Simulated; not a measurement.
Records of electronic-structure calculations.

LiCl (Fm-3m): relaxing the cell for a phonon run. It takes space group Fm-3m (No. 225, cubic). The conventional cell has a = 5.150 Å, b = 5.150 Å, c = 5.150 Å, α = 90.00°, β = 90.00°, γ = 90.00°. Nearest to Li lie 6 Cl at 2.58 Å. Nearest to Cl lie 6 Li at 2.58 Å. Farther neighbours and most contacts between anions are not listed. The calculation used DFT PBE, scalar-relativistic, plane waves, PAW, with cutoff 420 eV, 8×8×8 k-mesh, fixed occupations in one of its runs. The space group after relaxation (within 0.01 Å) is Fm-3m and the lattice constant a is 5.150 Å. The lattice constant b is 5.150 Å, the lattice constant c is 5.150 Å and the volume per atom is 17.1 Å³. The gap on the k-mesh is 6.26 eV. It took 3 runs, 2.1 s in all on 4 threads of Arm Neoverse V2, shared host (the runs of this entry). The forces vanish by symmetry and the pressure is 0.003 GPa, within the tolerances set. The cell now holds 17.08 Å³/atom. The relaxation keeps the symmetry of its start, so it says nothing on stability against lower symmetry. The database entry behind the starting cell differs from later determinations by our own check (0.1 to 0.3 % short, probably kX units).

[Hosts, paths, dates, database ids (printed as entryN), source tags and the programs' standing remarks are cut or masked in the printed files.]
